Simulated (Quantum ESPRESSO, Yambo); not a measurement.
In doubt: a PseudoDojo file used here is known to give poor structures and forces, which bears on pressures, cells, forces and phonons.

Related calculations, starting from Cu2O (Cuprite).

The database entry behind the starting cell differs from later determinations by our own check (0.1 to 0.3 % short, probably kX units), so it need not match the best structure at ambient conditions.

```
Cu O
1.0
     4.26000    0.00000    0.00000
     0.00000    4.26000    0.00000
     0.00000    0.00000    4.26000
Cu O
4 2
Cartesian
  1.0650 1.0650 1.0650
  1.0650 3.1950 3.1950
  3.1950 3.1950 1.0650
  3.1950 1.0650 3.1950
  0.0000 0.0000 0.0000
  2.1300 2.1300 2.1300
```

The cell and positions come from the Crystallography Open Database and are kept as given unless a step says otherwise.

G0W0 on LDA (4×4×4 mesh, Godby-Needs plasmon pole) with the bands raised and the other setting held. Program: Yambo 5.3.0.

```tsv
run	1000 / bands	G0W0 gap (eV)
366 bands, screening to 122.5 eV	2.732	1.360
193 bands, screening to 122.5 eV	5.181	1.359
125 bands, screening to 122.5 eV	8	1.349
84 bands, screening to 122.5 eV	11.9	1.364
62 bands, screening to 122.5 eV	16.13	1.340
```

Fit the values against 1000 / bands by a straight line and predict the withheld run, 274 bands, screening to 122.5 eV (1000 / bands = 3.65). How good is the prediction?

Least squares: the means are x = 8.789 and y = 1.354 eV; Σ(x − x̄)(y − ȳ) = -0.1254 and Σ(x − x̄)² = 113.9, so the slope is -0.001101.

G0W0: 1.364 −0.00110 x eV, with an r.m.s. residual of 0.007 eV. It predicts 1.360 eV; the run gave 1.361 eV, a miss of +0.001 eV, 4 % of the range of the series. The prediction is good.

An intercept here is a limit in this one setting alone. Bands and cutoff are coupled, so one setting never gives the basis limit.

Limits: not at the basis limit; d shell near the gap, gap tends to lie low; coarse k mesh.

Measured cost of this study's runs, whether or not they are used above (LDA, Cu2O, 6 atoms, cutoff 76 Ry), on shared hosts:

| program | run | k-mesh | bands | screening cutoff | frequencies | hardware | wall time |
| --- | --- | --- | --- | --- | --- | --- | --- |
| Quantum ESPRESSO's pw.x | SCF | 6×6×6 | – | – | – | 8 MPI ranks of Arm Neoverse V2 | 16 s |
| Quantum ESPRESSO's pw.x | states at fixed density | 4×4×4 | 366 | – | – | 8 MPI ranks of Arm Neoverse V2 | 47 s |

Each time is that of one step. Some steps read the files of earlier runs, which need not all be listed here.

[Paths, hosts, dates, memory and timing lines, banners, echoed tables and standing remarks are left out of the program output.]

[Logs are printed without paths, hosts, clocks, repeated set-up lines and the standing remarks that a program may print on its own settings, such as how far it seeks lower states.]

[Runs of the session that timed out or met a known fault of the program may be left out.]

[Hosts, paths, dates, database ids (printed as entryN), source tags and the programs' standing remarks are cut or masked in the printed files.]

[This study's Quantum ESPRESSO runs used version 7.5.]
